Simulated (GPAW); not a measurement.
## Cost against accuracy in the optics of NaCl

Aim: to see which settings the spectrum of NaCl depends on, and what each costs. The cell comes from an older database entry, whose edges can differ from later determinations, mostly by under a per cent.

Calculated with GPAW 26.7.0; DFT, PBE, plane-wave PAW (GPAW data sets), scalar-relativistic, RPA, optical limit.

The database entry behind the starting cell differs from later determinations by our own check (an axis about 0.4 % short against later determinations), so it need not match the best structure at ambient conditions.

### Step 1. The structure

It takes space group Fm-3m (No. 225, cubic). Conventional cell: a = 5.620 Å, b = 5.620 Å, c = 5.620 Å, α = 90.00°, β = 90.00°, γ = 90.00°. Cl has 6 Na at 2.81 Å nearest. Na has 6 Cl at 2.81 Å nearest. Farther neighbours and most contacts between anions are not listed.

Coordinates:

```cif
data_structure
_symmetry_space_group_name_H-M 'P 1'
_symmetry_Int_Tables_number 1
_cell_length_a 3.9739
_cell_length_b 3.9739
_cell_length_c 3.9739
_cell_angle_alpha 60.000
_cell_angle_beta 60.000
_cell_angle_gamma 60.000
_cell_volume 44.38
loop_
_atom_site_label
_atom_site_type_symbol
_atom_site_fract_x
_atom_site_fract_y
_atom_site_fract_z
_atom_site_occupancy
Cl1 Cl 0.50000 0.50000 0.50000 1
Na2 Na 0.00000 0.00000 0.00000 1
```

### Step 2. Bands for the response

At the fixed density, many empty bands are solved on the mesh of the response, since the spectrum sums over them.

This step: DFT, PBE, plane-wave PAW (GPAW data sets), scalar-relativistic, bands at fixed density (GPAW 26.7.0).

Contents of nscf.py:

```python
from ase.dft.bandgap import bandgap
from gpaw import GPAW, FermiDirac

calc = GPAW('gs.gpw').fixed_density(kpts={'size': (11, 11, 11), 'gamma': True}, nbands=47, convergence={'bands': 41},
                                    occupations=FermiDirac(0.001), txt='nscf.txt')
print('gap (eV)', bandgap(calc, output=None)[0])
print('direct gap (eV)', bandgap(calc, direct=True, output=None)[0])
print('top band over the Fermi level (eV)', min(calc.get_eigenvalues(kpt=k)[40] for k in range(len(calc.get_ibz_k_points()))) - calc.get_fermi_level())
calc.write('full.gpw', mode='all')
```

Run with:

```
$ OMP_NUM_THREADS=1 python nscf.py
```

Numbers of over 12 decimals in the logs are rounded to 6 here.

Output:

```text
Diagonalizing LCAO Hamiltonian
Converting LCAO to pw mode
convergence criteria:
- Maximum integral of absolute [eigenst]ate change: 4e-08 eV^2 / valence electron
maximum number of iterations: 150

SCF iterations
|iter     |      energy | eigst |  dens |
|iter:   1||             | +3.87 |       |
|iter:   2||             | +2.54 |       |
|iter:   3||             | +1.50 |       |
[...]
|iter:  13||             | -6.58 |       |
|iter:  14||             | -7.16 |       |
|iter:  15||             | -7.63c|       |
SCF steps: 15
  __  _  _
 | _ |_)|_||  |
 |__||  | ||/\| - 26.7.0

Versions:
  Python: 3.12.14
  ASE:    3.29.0
  Numpy:  2.5.5
  Scipy:  1.18.1
  Libxc:  7.0.0

Input parameters:
  mode=PW(ecut=500.0),
  convergence={'bands': 41},
  gpts=array([21, 21, 21]),
  kpts=MonkhorstPack(size=(11, 11, 11), gamma=True),
  maxiter=150,
  nbands=47,
  occupations=Occupations(name='fermi-dirac', width=0.001, fixmagmom=False),
  parallel={},
  xc=XC(name='PBE')

--- standard output ---
gap (eV) 5.158247
direct gap (eV) 5.158247
top band over the Fermi level (eV) 42.600039
```

Run time: 88 s. Hardware: 1 thread of Arm Neoverse V1, shared host; peak memory 0.2 GiB.

Read-outs, printed or worked out from the files:

| Item | Value |
| --- | --- |
| gap on the k-mesh | 5.158 eV |
| direct gap on the mesh | 5.158 eV |

### Step 3. Dielectric function, RPA

Local fields let the induced charge screen the field inside the cell, which as a rule lowers ε, most along directions where the density is uneven.

This step: DFT, PBE, plane-wave PAW (GPAW data sets), scalar-relativistic, RPA, optical limit (GPAW 26.7.0).

Contents of df.py:

```python
from gpaw.response.df import DielectricFunction

df = DielectricFunction('full.gpw', frequencies={'type': 'nonlinear', 'domega0': 0.03, 'omega2': 8},
                        ecut=50,
                        eta=0.15,
                        nbands=41,
                        txt='df.txt')
for direction in ['x']:
    df.get_dielectric_function(xc='RPA', direction=direction, filename=f'df_{direction}.csv')
```

Run with:

```
$ OMP_NUM_THREADS=1 python df.py
```

Output:

```text
Using integrator: PointIntegrator
NonLinearFrequencyDescriptor(from 0.000 to 69.002 eV, 504 points)
Nonperiodic BCs:  [False False False]
Using integrator: PointIntegrator
NonLinearFrequencyDescriptor(from 0.000 to 69.002 eV, 504 points)
Nonperiodic BCs:  [False False False]

Calculating chi0 body with:
    Ground state adapter containing:
    Number of spins: 1
    Number of kpoints: 1331
    Number of irreducible kpoints: 56
    Number of completely occupied states: 7
    Number of partially occupied states: 7

    Linear response parametrization:
    q_c: [0.0, 0.0, 0.0]
[...]
Calculating chi0 optical extensions with:
    Ground state adapter containing:
    Number of spins: 1
    Number of kpoints: 1331
    Number of irreducible kpoints: 56
    Number of completely occupied states: 7
    Number of partially occupied states: 7

    Linear response parametrization:
    Number of frequency points: 504
    Planewave cutoff: 50.0
    Number of bands: 41
    Number of planewaves: 27
    Broadening (eta): 0.15
Integrating chi0 head and wings.

Symmetries of q_c:
    Direct symmetries (Uq -> q): 48
    Indirect symmetries (TUq -> q): 0
In total 48 allowed symmetries.

56 groups of equivalent kpoints. 95.792637% reduction.

Integral kind: spectral function wings
```

Elapsed: 10 s, on 1 thread; peak memory 0.21 GiB.

This step gave:

| Item | Value |
| --- | --- |
| electronic dielectric constant ε∞, mean over x, y and z (by symmetry where fewer were run) | 2.327 |
| main peak of Im epsilon, first axis | 8.844 eV |

Values under the direct gap are tails of Lorentzian lines. Table of Im ε, E ∥ x by photon energy; read off at these points:

| photon energy (eV) | Im ε, E ∥ x |
| --- | --- |
| 0.000 | 0 |
| 0.250 | 0.00108 |
| 0.500 | 0.00217 |
| 0.750 | 0.00329 |
| 1.000 | 0.00445 |
| 1.250 | 0.00567 |
| 1.500 | 0.00696 |
| 1.750 | 0.00835 |
| 2.000 | 0.00985 |
| 2.250 | 0.0115 |
| 2.500 | 0.0134 |
| 2.750 | 0.0155 |
| 3.000 | 0.0179 |
| 3.250 | 0.0208 |
| 3.500 | 0.0243 |
| 3.750 | 0.0286 |
| 4.000 | 0.0342 |
| 4.250 | 0.0418 |
| 4.500 | 0.0533 |
| 4.750 | 0.0736 |
| 5.000 | 0.126 |
| 5.250 | 0.243 |
| 5.500 | 0.525 |
| 5.750 | 0.531 |
| 6.000 | 0.698 |
| 6.177 | 0.970 |
| 6.250 | 0.883 |
| 6.500 | 0.720 |
| 6.750 | 1.18 |
| 6.930 | 1.29 |
| 7.000 | 1.20 |
| 7.250 | 1.27 |
| 7.500 | 1.94 |
| 7.750 | 2.21 |
| 8.000 | 2.18 |
| 8.250 | 2.55 |
| 8.500 | 2.78 |
| 8.750 | 2.81 |
| 8.831 | 2.95 |
| 9.000 | 2.66 |
| 9.250 | 1.95 |
| 9.500 | 1.75 |
| 9.750 | 1.75 |
| 10.000 | 1.62 |
| 10.250 | 1.73 |
| 10.500 | 1.80 |
| 10.750 | 1.96 |
| 11.000 | 2.13 |
| 11.250 | 2.17 |
| 11.500 | 2.39 |
| 11.750 | 2.20 |
| 12.000 | 2.01 |
| 12.250 | 1.94 |
| 12.500 | 1.74 |
| 12.750 | 1.56 |
| 13.000 | 1.40 |
| 13.250 | 1.45 |
| 13.500 | 1.50 |
| 13.750 | 1.43 |

### Step 4. Scissors of 0.4 eV

The gap is opened by hand; the transitions move up and the static response falls.

df.py: that of step 3 with these lines changed.

```diff
@@ -6,2 +6,3 @@
                         nbands=41,
+                        eshift=0.4,
                         txt='df.txt')
```

Run with:

```
$ OMP_NUM_THREADS=1 python df.py
```

Output:

```text
Using integrator: PointIntegrator
NonLinearFrequencyDescriptor(from 0.000 to 69.002 eV, 504 points)
Nonperiodic BCs:  [False False False]
Using integrator: PointIntegrator
NonLinearFrequencyDescriptor(from 0.000 to 69.002 eV, 504 points)
Nonperiodic BCs:  [False False False]

Calculating chi0 body with:
    Ground state adapter containing:
    Number of spins: 1
    Number of kpoints: 1331
    Number of irreducible kpoints: 56
    Number of completely occupied states: 7
    Number of partially occupied states: 7

    Linear response parametrization:
    q_c: [0.0, 0.0, 0.0]
[...]
Calculating chi0 optical extensions with:
    Ground state adapter containing:
    Number of spins: 1
    Number of kpoints: 1331
    Number of irreducible kpoints: 56
    Number of completely occupied states: 7
    Number of partially occupied states: 7

    Linear response parametrization:
    Number of frequency points: 504
    Planewave cutoff: 50.0
    Number of bands: 41
    Number of planewaves: 27
    Broadening (eta): 0.15
Integrating chi0 head and wings.

Symmetries of q_c:
    Direct symmetries (Uq -> q): 48
    Indirect symmetries (TUq -> q): 0
In total 48 allowed symmetries.

56 groups of equivalent kpoints. 95.792637% reduction.

Integral kind: spectral function wings
```

Wall time 10 s (1 thread); peak memory 0.21 GiB.

Read-outs, printed or worked out from the files:

```
electronic dielectric constant ε∞, mean over x, y and z (by symmetry where fewer were run) : 2.281
main peak of Im epsilon, first axis                                                        : 9.243 eV
```

The runs together. The Im ε by photon energy; read off at these points:

```
photon energy (eV)  base run  scissors of 0.4 eV
              0.00         0                   0
              0.50   0.00217             0.00189
              1.00   0.00445             0.00386
              1.50   0.00696             0.00600
              2.00   0.00985             0.00843
              2.50    0.0134              0.0113
              3.00    0.0179              0.0149
              3.50    0.0243              0.0197
              4.00    0.0342              0.0265
              4.50    0.0533              0.0375
              5.00     0.126              0.0604
              5.50     0.525               0.170
              6.00     0.698               0.548
              6.18     0.967               0.540
              6.50     0.720               0.854
              6.93      1.29               0.776
              7.00      1.20               0.937
              7.50      1.94                1.05
              8.00      2.18                2.06
              8.50      2.78                2.24
              8.83      2.95                2.78
              9.00      2.66                2.66
              9.22      2.01                2.95
              9.50      1.75                2.36
             10.00      1.62                1.81
             10.50      1.80                1.66
             11.00      2.13                1.87
             11.50      2.39                2.13
             12.00      2.01                2.36
             12.50      1.74                1.94
             13.00      1.40                1.57
             13.50      1.50                1.37
```

ε∞ goes from 2.33 to 2.28 and the main peak goes from 8.84 to 9.24 eV, at about the same cost with the bands' step included (this step alone took 10 s, against 10 s).

### Step 5. Scissors of 0.8 eV

A scissors shift moves all empty bands up rigidly, as a cheap stand-in for the quasiparticle correction.

df.py: that of step 4 with these lines changed.

```diff
@@ -6,3 +6,3 @@
                         nbands=41,
-                        eshift=0.4,
+                        eshift=0.8,
                         txt='df.txt')
```

Run with:

```
$ OMP_NUM_THREADS=1 python df.py
```

Output:

```text
Using integrator: PointIntegrator
NonLinearFrequencyDescriptor(from 0.000 to 69.002 eV, 504 points)
Nonperiodic BCs:  [False False False]
Using integrator: PointIntegrator
NonLinearFrequencyDescriptor(from 0.000 to 69.002 eV, 504 points)
Nonperiodic BCs:  [False False False]

Calculating chi0 body with:
    Ground state adapter containing:
    Number of spins: 1
    Number of kpoints: 1331
    Number of irreducible kpoints: 56
    Number of completely occupied states: 7
    Number of partially occupied states: 7

    Linear response parametrization:
    q_c: [0.0, 0.0, 0.0]
[...]
Calculating chi0 optical extensions with:
    Ground state adapter containing:
    Number of spins: 1
    Number of kpoints: 1331
    Number of irreducible kpoints: 56
    Number of completely occupied states: 7
    Number of partially occupied states: 7

    Linear response parametrization:
    Number of frequency points: 504
    Planewave cutoff: 50.0
    Number of bands: 41
    Number of planewaves: 27
    Broadening (eta): 0.15
Integrating chi0 head and wings.

Symmetries of q_c:
    Direct symmetries (Uq -> q): 48
    Indirect symmetries (TUq -> q): 0
In total 48 allowed symmetries.

56 groups of equivalent kpoints. 95.792637% reduction.

Integral kind: spectral function wings
```

It took 10 s on 1 thread; peak memory 0.21 GiB.

Numbers from this step:

* electronic dielectric constant ε∞, mean over x, y and z (by symmetry where fewer were run): 2.238
* main peak of Im epsilon, first axis: 9.643 eV

The runs together. The Im ε by photon energy; read off at these points:

| photon energy (eV) | base run | scissors of 0.8 eV |
| --- | --- | --- |
| 0.00 | 0 | 0 |
| 0.50 | 0.00217 | 0.00166 |
| 1.00 | 0.00445 | 0.00337 |
| 1.50 | 0.00696 | 0.00522 |
| 2.00 | 0.00985 | 0.00729 |
| 2.50 | 0.0134 | 0.00970 |
| 3.00 | 0.0179 | 0.0126 |
| 3.50 | 0.0243 | 0.0163 |
| 4.00 | 0.0342 | 0.0213 |
| 4.50 | 0.0533 | 0.0287 |
| 5.00 | 0.126 | 0.0411 |
| 5.50 | 0.525 | 0.0693 |
| 6.00 | 0.698 | 0.218 |
| 6.18 | 0.967 | 0.382 |
| 6.50 | 0.720 | 0.530 |
| 6.93 | 1.29 | 0.918 |
| 7.00 | 1.20 | 0.955 |
| 7.50 | 1.94 | 1.12 |
| 8.00 | 2.18 | 1.15 |
| 8.50 | 2.78 | 2.15 |
| 8.83 | 2.95 | 2.18 |
| 9.00 | 2.66 | 2.44 |
| 9.50 | 1.75 | 2.70 |
| 9.62 | 1.81 | 2.95 |
| 10.00 | 1.62 | 2.07 |
| 10.50 | 1.80 | 1.79 |
| 11.00 | 2.13 | 1.71 |
| 11.50 | 2.39 | 1.93 |
| 12.00 | 2.01 | 2.15 |
| 12.34 | 1.97 | 2.41 |
| 12.50 | 1.74 | 2.26 |
| 13.00 | 1.40 | 1.93 |
| 13.50 | 1.50 | 1.55 |

ε∞ goes from 2.33 to 2.24 and the main peak goes from 8.84 to 9.64 eV, at about the same cost with the bands' step included (this step alone took 10 s, against 10 s).

The most distinct maxima of the Im ε (base run) lie at 8.83 and 11.48 eV, the highest at 8.83 eV. 

### Step 6. Scissors of 1.2 eV

df.py: that of step 5 with these lines changed.

```diff
@@ -6,3 +6,3 @@
                         nbands=41,
-                        eshift=0.8,
+                        eshift=1.2,
                         txt='df.txt')
```

Run with:

```
$ OMP_NUM_THREADS=1 python df.py
```

Output:

```text
Using integrator: PointIntegrator
NonLinearFrequencyDescriptor(from 0.000 to 69.002 eV, 504 points)
Nonperiodic BCs:  [False False False]
Using integrator: PointIntegrator
NonLinearFrequencyDescriptor(from 0.000 to 69.002 eV, 504 points)
Nonperiodic BCs:  [False False False]

Calculating chi0 body with:
    Ground state adapter containing:
    Number of spins: 1
    Number of kpoints: 1331
    Number of irreducible kpoints: 56
    Number of completely occupied states: 7
    Number of partially occupied states: 7

    Linear response parametrization:
    q_c: [0.0, 0.0, 0.0]
[...]
Calculating chi0 optical extensions with:
    Ground state adapter containing:
    Number of spins: 1
    Number of kpoints: 1331
    Number of irreducible kpoints: 56
    Number of completely occupied states: 7
    Number of partially occupied states: 7

    Linear response parametrization:
    Number of frequency points: 504
    Planewave cutoff: 50.0
    Number of bands: 41
    Number of planewaves: 27
    Broadening (eta): 0.15
Integrating chi0 head and wings.

Symmetries of q_c:
    Direct symmetries (Uq -> q): 48
    Indirect symmetries (TUq -> q): 0
In total 48 allowed symmetries.

56 groups of equivalent kpoints. 95.792637% reduction.

Integral kind: spectral function wings
```

Run time: 9.9 s. Hardware: 1 thread; peak memory 0.21 GiB.

This step gave:

```
electronic dielectric constant ε∞, mean over x, y and z (by symmetry where fewer were run) : 2.198
main peak of Im epsilon, first axis                                                        : 10.04 eV
```

The runs together. Im ε against photon energy; read off at these points:

```
photon energy (eV)  base run  scissors of 1.2 eV
             0.000         0                   0
             0.250   0.00108              7.3e-4
             0.500   0.00217             0.00146
             0.750   0.00329             0.00221
             1.000   0.00445             0.00297
             1.250   0.00567             0.00376
             1.500   0.00696             0.00458
             1.750   0.00835             0.00545
             2.000   0.00985             0.00637
             2.250    0.0115             0.00735
             2.500    0.0134             0.00841
             2.750    0.0155             0.00956
             3.000    0.0179              0.0108
             3.250    0.0208              0.0122
             3.500    0.0243              0.0138
             3.750    0.0286              0.0156
             4.000    0.0342              0.0177
             4.250    0.0418              0.0201
             4.500    0.0533              0.0230
             4.750    0.0736              0.0266
             5.000     0.126              0.0310
             5.250     0.243              0.0369
             5.500     0.525              0.0451
             5.750     0.531              0.0577
             6.000     0.698              0.0812
             6.177     0.970               0.118
             6.250     0.883               0.147
             6.500     0.720               0.283
             6.750      1.18               0.545
             6.930      1.29               0.526
             7.000      1.20               0.551
             7.250      1.27               0.765
             7.500      1.94               0.783
             7.750      2.21               0.822
             8.000      2.18                1.23
             8.250      2.55                1.11
             8.500      2.78                1.41
             8.750      2.81                2.02
             8.831      2.95                2.08
             9.000      2.66                2.25
             9.250      1.95                2.20
             9.500      1.75                2.66
             9.750      1.75                2.73
            10.000      1.62                2.91
            10.250      1.73                2.52
            10.500      1.80                1.88
            10.750      1.96                1.78
            11.000      2.13                1.70
            11.250      2.17                1.64
            11.500      2.39                1.75
            11.750      2.20                1.83
            12.000      2.01                2.02
            12.250      1.94                2.14
            12.500      1.74                2.21
            12.750      1.56                2.41
            13.000      1.40                2.18
            13.250      1.45                2.00
            13.500      1.50                1.98
            13.750      1.43                1.66
```

ε∞ goes from 2.33 to 2.20 and the main peak goes from 8.84 to 10.0 eV, at about the same cost with the bands' step included (this step alone took 9.9 s, against 10 s).

The most distinct maxima of the Im ε (base run) lie at 8.83 and 11.48 eV, the highest at 8.83 eV. 

(Continued in part 2 of 2.)

[Machine, clock and banner lines and Python warnings are left out of the logs.]

[Logs are printed without paths, hosts, clocks, repeated set-up lines and the standing remarks that a program may print on its own settings, such as how far it seeks lower states.]

[Hosts, paths, dates, database ids (printed as entryN), source tags and the programs' standing remarks are cut or masked in the printed files.]
